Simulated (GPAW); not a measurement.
# How the form of the self-energy moves the gap of BiTeI (P3m1)

Aim: compare treatments of exchange, screening and correlation for the gap of BiTeI (P3m1).

Calculated with GPAW 26.7.0; LDA and many-body steps on it, plane waves.

**Experimental background.**

- Gap 0.38 eV: experimental band gap quoted from earlier work; bulk crystal (quoted in “Infrared and Raman spectroscopy measurements of a transition in the crystal structure and a closing of the energy gap of BiTeI under pressure”, 2013, arxiv:1305.5485).

## Step 1: Set-up

Symmetry: P3m1, No. 156, trigonal system. Conventional cell: a = 4.339 Å, b = 4.339 Å, c = 6.854 Å, α = 90.00°, β = 90.00°, γ = 120.00°. Bi has 3 Te at 2.98 Å and 3 I at 3.20 Å nearest. Nearest to Te lie 3 Bi at 2.98 Å. Nearest to I lie 3 Bi at 3.20 Å. Farther neighbours and most contacts between anions are not listed.

Coordinates:

```xyz
3
Lattice="4.3391 0.0000 0.0000 -2.1696 3.7578 0.0000 0.0000 0.0000 6.8540" Properties=species:S:1:pos:R:3 pbc="T T T"
Bi    0.0000    0.0000    6.3148
Te    2.1696    1.2526    4.7079
I     0.0000    2.5052    1.4468
```

The lattice is a measured one from papers, the positions are the Materials Project's; both are kept fixed. Spin-orbit coupling is left out unless a step names it.

## Step 2: Empty states on the mesh, 3×3×4 mesh, 263 bands

This step: GPAW 26.7.0; DFT, LDA, plane waves, PAW.

The sums over transitions need many empty states on a uniform mesh; this step solves for them.

run.py reads:

```python
import json
import numpy as np
from gpaw.mpi import world
from gpaw import GPAW

calc = GPAW('gs.gpw').fixed_density(kpts={'size': (3, 3, 4), 'gamma': True},
    parallel={'domain': 1, 'band': 1},
    txt='nscf.txt')
calc.diagonalize_full_hamiltonian(nbands=263)
calc.write('full.gpw', mode='all')
res = {}
kpts = calc.get_ibz_k_points()
res['kpts'] = kpts
res['eigenvalues'] = [calc.get_eigenvalues(kpt=k) for k in range(len(kpts))]
res['n_electrons'] = calc.get_number_of_electrons()

if world.rank == 0:
    with open('result.json', 'w') as f:
        json.dump(res, f, default=lambda x: x.tolist())
```

Started as:

```sh
$ mpirun -n 4 gpaw python run.py
```

Numbers of over 12 decimals in the logs are rounded to 6 here.

Output:

```text
Diagonalizing LCAO Hamiltonian
Converting LCAO to pw mode
convergence criteria:
- Maximum integral of absolute [eigenst]ate change: 4e-08 eV^2 / valence electron
maximum number of iterations: 100

SCF iterations
|iter     |     time |      energy | eigst |  dens |
|iter:   1|  |             | +0.99 |       |
|iter:   2|  |             | -0.66 |       |
|iter:   3|  |             | -2.24 |       |
[...]
|iter:   7|  |             | -5.89 |       |
|iter:   8|  |             | -6.71 |       |
|iter:   9|  |             | -7.86c|       |
SCF steps: 9
  __  _  _
 | _ |_)|_||  |
 |__||  | ||/\| - 26.7.0

Input parameters:
  mode=PW(ecut=450.000000),
  convergence={'density': 1e-06, 'bands': -3},
  gpts=array([24, 24, 35]),
  kpts=MonkhorstPack(size=(3, 3, 4), gamma=True),
  maxiter=100,
  nbands=21,
  occupations=Occupations(name='fermi-dirac', width=0.001, fixmagmom=False),
  parallel={'domain': 1, 'band': 1},
  xc=XC(name='LDA')
Matrix size: 2442x2442
# Writing to full.gpw (mode='all')
  [... matrices ...]

timing:  # [seconds]
  Total: 27.352  # ━━━━━━━━━━━━━━━━━━━━━━━━━━━━━━━━━━━━━━━━━━━━━━━━━━━━━━━━━━
```

Wall time 32 s (4 MPI ranks of Intel Xeon Platinum 8488C (Sapphire Rapids), shared host); peak memory 2.6 GiB.

This step gave:

```
gap                                                           : 1.197 eV
k of the valence top                                          : 0, 0, 0.5
k of the conduction bottom                                    : 0, 0, 0.5
least direct gap                                              : 1.197 eV
k points computed                                             : 10
lowest point of the top converged band, above the valence top : 89.9115 eV
```

On this mesh the gap is 1.197 eV.

## Step 3: G0W0, Godby-Needs plasmon pole

G0W0 replaces the xc potential by the self-energy, built once from these orbitals. Only a window of levels is corrected, while the sums run over the empty bands that the input names.

This step: G0W0 with a vertex from the rALDA kernel on LDA, plane waves, PAW.

run.py reads:

```python
import json
import numpy as np
from gpaw.mpi import world
from gpaw.response.g0w0 import G0W0

gw = G0W0('full.gpw',
    filename='gw',
    kpts=[0, 2],
    bands=(12, 16),
    ecut=100,
    nbands=253,
    integrate_gamma='WS',
    ppa=True,
    xc='rALDA',
    fxc_mode=None,
    fxc_modes=['GWP', 'GWS', 'GWG'],
    do_GW_too=True)
gw.calculate()
res = {mode: {k: v for k, v in r.items() if k != 'sigma_eskwn'}
       for mode, r in gw.all_results.items()}

if world.rank == 0:
    with open('result.json', 'w') as f:
        json.dump(res, f, default=lambda x: x.tolist())
```

Started as:

```sh
$ mpirun -n 4 gpaw python run.py
```

Output:

```text
Using integrator: PointIntegrator
FrequencyGridDescriptor(from 0.000+0.000j to 0.000+27.211j eV, 2 points)
Nonperiodic BCs:  [False False False]
Using integrator: PointIntegrator
FrequencyGridDescriptor(from 0.000+0.000j to 0.000+27.211j eV, 2 points)
Nonperiodic BCs:  [False False False]
  ___  _ _ _
 |   || | | |
 | | || | | |
 |__ ||_____|
 |___|

BZ k-points: Symmetries present (total): 6

  [... matrices ...]
36 k-points: 3 x 3 x 4 Monkhorst-Pack grid + [0.000000,0.000000,1/8]
10 k-points in the irreducible part of the Brillouin zone
       k-points in crystal coordinates                weights
   0:     0.00000000    0.00000000    0.00000000          1/36
   1:     0.00000000    0.00000000    0.25000000          2/36
   2:     0.00000000    0.00000000    0.50000000          1/36
   3:     0.33333333    0.00000000   -0.25000000          6/36
   4:     0.33333333    0.00000000    0.00000000          6/36
   5:     0.33333333    0.00000000    0.25000000          6/36
   6:     0.33333333    0.00000000    0.50000000          6/36
   7:     0.33333333    0.33333333    0.00000000          2/36
   8:     0.33333333    0.33333333    0.25000000          4/36
   9:     0.33333333    0.33333333    0.50000000          2/36

Distributing spins, k-points and bands (1 x 2 x 4) over 4 processes
Number of blocks: 1

Quasi particle states:
k-points (IBZ indices): [0, 2]
Band range: (12, 16)
  [... matrices ...]
Computational parameters:
Plane wave cut-off: 100 eV
Number of bands: 253
Coulomb cutoff: None
Broadening: 0.1 eV

fxc modes: GW, GWG, GWP, GWS
Kernel: rALDA
Using Godby-Needs plasmon-pole approximation:
  Fitting energy: i*E0, E0 = 1.000 Hartree
Summing all q:

Calculating screened Coulomb potential
No Coulomb truncation
FrequencyGridDescriptor(from 0.000+0.000j to 0.000+27.211j eV, 2 points)
Removing empty qpoint cache files...

Calculating chi0 body with:
    Ground state adapter containing:
    Number of spins: 1
    Number of kpoints: 36
    Number of irreducible kpoints: 10
    Number of completely occupied states: 14
    Number of partially occupied states: 14
    Occupied states memory: 4.306640625 M / cpu

    Linear response parametrization:
    q_c: [0.0, 0.0, 0.0]
    Number of frequency points: 2
    Planewave cutoff: 100.0
    Number of bands: 253
    Number of planewaves: 263
    Broadening (eta): 1e-06
    comm.size: 4
    kncomm.size: 4
    blockcomm.size: 1

    Memory estimate of potentially large arrays:
        chi0_wGG: 2.110870 M / cpu
Integrating chi0 body.

Symmetries of q_c:
    Direct symmetries (Uq -> q): 6
    Indirect symmetries (TUq -> q): 6
In total 12 allowed symmetries.

  [... matrices ...]
10 groups of equivalent kpoints. 72.222222% reduction.

Integral kind: response function
Integrating chi0 head and wings.

Symmetries of q_c:
    Direct symmetries (Uq -> q): 6
    Indirect symmetries (TUq -> q): 6
In total 12 allowed symmetries.

  [... matrices ...]
10 groups of equivalent kpoints. 72.222222% reduction.

Integral kind: response function wings
Calculating rALDA kernel at 100.0 eV cutoff
q point 0 complete
q point 1 complete
q point 2 complete
q point 3 complete
q point 4 complete
q point 5 complete
q point 6 complete
q point 7 complete
q point 8 complete
q point 9 complete

Calculating chi0 body with:
    Ground state adapter containing:
[... the further q-points ...]

Results:
f:      Occupation numbers
eps:     KS-eigenvalues [eV]
vxc:     KS vxc [eV]
exx:     Exact exchange [eV]
sigma:   Self-energies [eV]
dsigma:  Self-energy derivatives
Z:       Renormalization factors
qp:      QP-energies [eV]

k-point 0 (0): (0.000, 0.000, 0.000)                GWP
band       f     eps     vxc     exx   sigma  dsigma       Z      qp
                                                                  GWP
  12   1.000   3.075 -14.596 -16.406   1.424  -0.300   0.769   2.778
  13   1.000   3.366 -14.164 -15.426   1.043  -0.293   0.773   3.197
  14   0.000   5.331 -13.225  -9.457  -3.286  -0.277   0.783   5.709
  15   0.000   6.124 -14.007 -10.239  -3.254  -0.282   0.780   6.525
                                                                  GWS
  12   1.000   3.075 -14.596 -16.406   1.889  -0.262   0.792   3.138
  13   1.000   3.366 -14.164 -15.426   1.559  -0.256   0.796   3.603
[...]
GWG
[...]
GW
[...]
k-point 1 (2): (0.000, 0.000, 0.500)                GWP
band       f     eps     vxc     exx   sigma  dsigma       Z      qp
                                                                  GWP
[...]
GWS
[...]
GWG
[...]
GW
[...]
13   1.000   3.854 -14.460 -15.084   0.627  -0.272   0.786   3.856
  14   0.000   5.051 -13.453  -9.765  -3.053  -0.255   0.797   5.557
  15   0.000   5.877 -13.612  -9.966  -3.056  -0.263   0.792   6.345
```

It took 15 min on 4 MPI ranks; peak memory 7 GiB.

This step gave:

```yaml
gap_with_the_vertex_in_the_polarisability: 1.656 eV
gap_with_the_vertex_in_the_self_energy: 1.751 eV
gap_with_the_vertex_in_both: 1.709 eV
g0w0_gap_on_the_points_computed: 1.701 eV
least_direct_g0w0_gap_on_the_computed_points: 1.701 eV
z_at_the_valence_top: 0.7861
z_at_the_conduction_bottom: 0.7965
starting_gap_on_the_mesh: 1.197 eV
k_of_the_valence_top: 0, 0, 0.5
k_of_the_conduction_bottom: 0, 0, 0.5
```

The gap on the mesh goes from 1.20 eV to 1.70 eV, a correction of +0.50 eV.

## Step 4: G0W0 with rALDA vertex

Changes to run.py since step 3:

```diff
@@ -9,4 +9,4 @@
     bands=(12, 16),
-    ecut=100,
-    nbands=253,
+    ecut=60,
+    nbands=117,
     integrate_gamma='WS',
@@ -14,5 +14,3 @@
     xc='rALDA',
-    fxc_mode=None,
-    fxc_modes=['GWP', 'GWS', 'GWG'],
-    do_GW_too=True)
+    fxc_mode='GWG')
 gw.calculate()
```

Started as:

```sh
$ mpirun -n 4 gpaw python run.py
```

Output:

```text
Using integrator: PointIntegrator
FrequencyGridDescriptor(from 0.000+0.000j to 0.000+27.211j eV, 2 points)
Nonperiodic BCs:  [False False False]
Using integrator: PointIntegrator
FrequencyGridDescriptor(from 0.000+0.000j to 0.000+27.211j eV, 2 points)
Nonperiodic BCs:  [False False False]
  ___  _ _ _
 |   || | | |
 | | || | | |
 |__ ||_____|
 |___|

BZ k-points: Symmetries present (total): 6

  [... matrices ...]
36 k-points: 3 x 3 x 4 Monkhorst-Pack grid + [0.000000,0.000000,1/8]
10 k-points in the irreducible part of the Brillouin zone
       k-points in crystal coordinates                weights
   0:     0.00000000    0.00000000    0.00000000          1/36
   1:     0.00000000    0.00000000    0.25000000          2/36
   2:     0.00000000    0.00000000    0.50000000          1/36
[...]
8:     0.33333333    0.33333333    0.25000000          4/36
   9:     0.33333333    0.33333333    0.50000000          2/36

Distributing spins, k-points and bands (1 x 2 x 4) over 4 processes
Number of blocks: 1

Quasi particle states:
k-points (IBZ indices): [0, 2]
Band range: (12, 16)
  [... matrices ...]
Computational parameters:
Plane wave cut-off: 60 eV
Number of bands: 117
Coulomb cutoff: None
Broadening: 0.1 eV

fxc modes: GWG
Kernel: rALDA
Using Godby-Needs plasmon-pole approximation:
  Fitting energy: i*E0, E0 = 1.000 Hartree
Summing all q:

Calculating screened Coulomb potential
No Coulomb truncation
FrequencyGridDescriptor(from 0.000+0.000j to 0.000+27.211j eV, 2 points)
Removing empty qpoint cache files...

Calculating chi0 body with:
    Ground state adapter containing:
    Number of spins: 1
    Number of kpoints: 36
    Number of irreducible kpoints: 10
    Number of completely occupied states: 14
    Number of partially occupied states: 14
[...]
Linear response parametrization:
    q_c: [0.0, 0.0, 0.0]
    Number of frequency points: 2
    Planewave cutoff: 60.0
    Number of bands: 117
    Number of planewaves: 111
    Broadening (eta): 1e-06
    comm.size: 4
    kncomm.size: 4
    blockcomm.size: 1

    Memory estimate of potentially large arrays:
        chi0_wGG: 0.376007 M / cpu
Integrating chi0 body.

Symmetries of q_c:
    Direct symmetries (Uq -> q): 6
    Indirect symmetries (TUq -> q): 6
In total 12 allowed symmetries.

  [... matrices ...]
10 groups of equivalent kpoints. 72.222222% reduction.

Integral kind: response function
Integrating chi0 head and wings.

Symmetries of q_c:
    Direct symmetries (Uq -> q): 6
    Indirect symmetries (TUq -> q): 6
In total 12 allowed symmetries.

  [... matrices ...]
10 groups of equivalent kpoints. 72.222222% reduction.

Integral kind: response function wings
Calculating rALDA kernel at 60.0 eV cutoff
q point 0 complete
q point 1 complete
q point 2 complete
[...]
q point 8 complete
q point 9 complete

Calculating chi0 body with:
    Ground state adapter containing:
[... the further q-points ...]

Results:
f:      Occupation numbers
eps:     KS-eigenvalues [eV]
vxc:     KS vxc [eV]
exx:     Exact exchange [eV]
sigma:   Self-energies [eV]
dsigma:  Self-energy derivatives
Z:       Renormalization factors
qp:      QP-energies [eV]

k-point 0 (0): (0.000, 0.000, 0.000)                GWG
band       f     eps     vxc     exx   sigma  dsigma       Z      qp
                                                                  GWG
  12   1.000   3.075 -14.596 -16.406   2.024  -0.270   0.787   3.244
  13   1.000   3.366 -14.164 -15.426   1.682  -0.265   0.790   3.698
  14   0.000   5.331 -13.225  -9.457  -2.626  -0.247   0.802   6.247
[...]
k-point 1 (2): (0.000, 0.000, 0.500)                GWG
band       f     eps     vxc     exx   sigma  dsigma       Z      qp
                                                                  GWG
[...]
14   0.000   5.051 -13.453  -9.765  -2.521  -0.240   0.806   5.992
  15   0.000   5.877 -13.612  -9.966  -2.500  -0.248   0.801   6.796
```

Wall time 3.3 min (4 MPI ranks); peak memory 4.5 GiB.

Numbers from this step:

| Property | Result |
| --- | --- |
| quasiparticle gap on the points computed | 1.689 eV |
| least direct quasiparticle gap on the computed points | 1.689 eV |
| Z at the valence top | 0.7952 |
| Z at the conduction bottom | 0.8062 |
| starting gap on the mesh | 1.197 eV |
| k of the valence top | 0, 0, 0.5 |
| k of the conduction bottom | 0, 0, 0.5 |

Against G0W0 in GPAW (3×3×4 mesh, 253 bands, screening to 100 eV, Godby-Needs plasmon pole), the gap moves by −0.012 eV.

## Step 5: The runs together

Times are wall times on 4 MPI ranks of Intel Xeon Platinum 8488C (Sapphire Rapids), shared host, good to a factor of about two.

```tsv
run	mesh	bands	screening cutoff (eV)	DFT gap (eV)	gap on the mesh (eV)	direct (eV)	time
G0W0, Godby-Needs plasmon pole	3×3×4	253	100	1.197	1.701	1.701	15 min
G0W0 with rALDA vertex	3×3×4	117	60	1.197	1.689	1.689	3.3 min
```

## Step 6: Results

* G0W0, Godby-Needs plasmon pole: 1.701 eV
* G0W0 with rALDA vertex: 1.689 eV
* known limits: not at the basis limit; no spin-orbit coupling; coarse k mesh

What this shows: G0W0 with rALDA vertex: −0.012 eV against G0W0, Godby-Needs plasmon pole, at other bands or cutoff, so not like for like. With the rALDA kernel as a vertex the gap is 1.66 eV (in the polarisability), 1.75 eV (in the self-energy) and 1.71 eV (in both), against 1.70 eV without. Against experiment, by G0W0, Godby-Needs plasmon pole: the gap of 1.70 eV lies +1.32 eV from the measured 0.38 eV (kind not stated, quoted 2013). These are gaps on the mesh, at modest bands and cutoff. The calculation has static nuclei and no excitons; a measured gap holds zero-point and thermal motion, which mostly lowers it. A miss this large is more than these effects usually give: tightly bound excitons can cover part of it, absorption edges can read low, one-shot GW can overshoot, and the runs shown don't tell these apart. Bands and cutoff are finite, so the gap is not at the basis limit. The miss can reach some tenths of an eV and take either sign; the mesh is an error of its own. These stock PAW sets were not made for GW; the filled d or f shell of I and Te lies in the frozen core, which bears on start and correction. In the G0W0 runs levels were corrected at 2 k points alone, so a gap called «on the mesh» is the least over those, and an edge elsewhere would be missed. The 3×3×4 mesh is coarse for this cell, which bears on the long-range parts of exchange and screening. Where an edge is built on 6p states of lead, bismuth or thallium, scalar-relativistic gaps usually stand too wide, by a few tenths to over one eV. The many-body steps are scalar-relativistic: spin-orbit coupling is not in them.

[Paths, hosts, dates, memory and timing lines, banners, echoed tables and standing remarks are left out of the program output.]

[Logs are printed without paths, hosts, clocks, repeated set-up lines and the standing remarks that a program may print on its own settings, such as how far it seeks lower states.]

[Runs of the session that timed out or met a known fault of the program may be left out.]

[Hosts, paths, dates, database ids (printed as entryN), source tags and the programs' standing remarks are cut or masked in the printed files.]
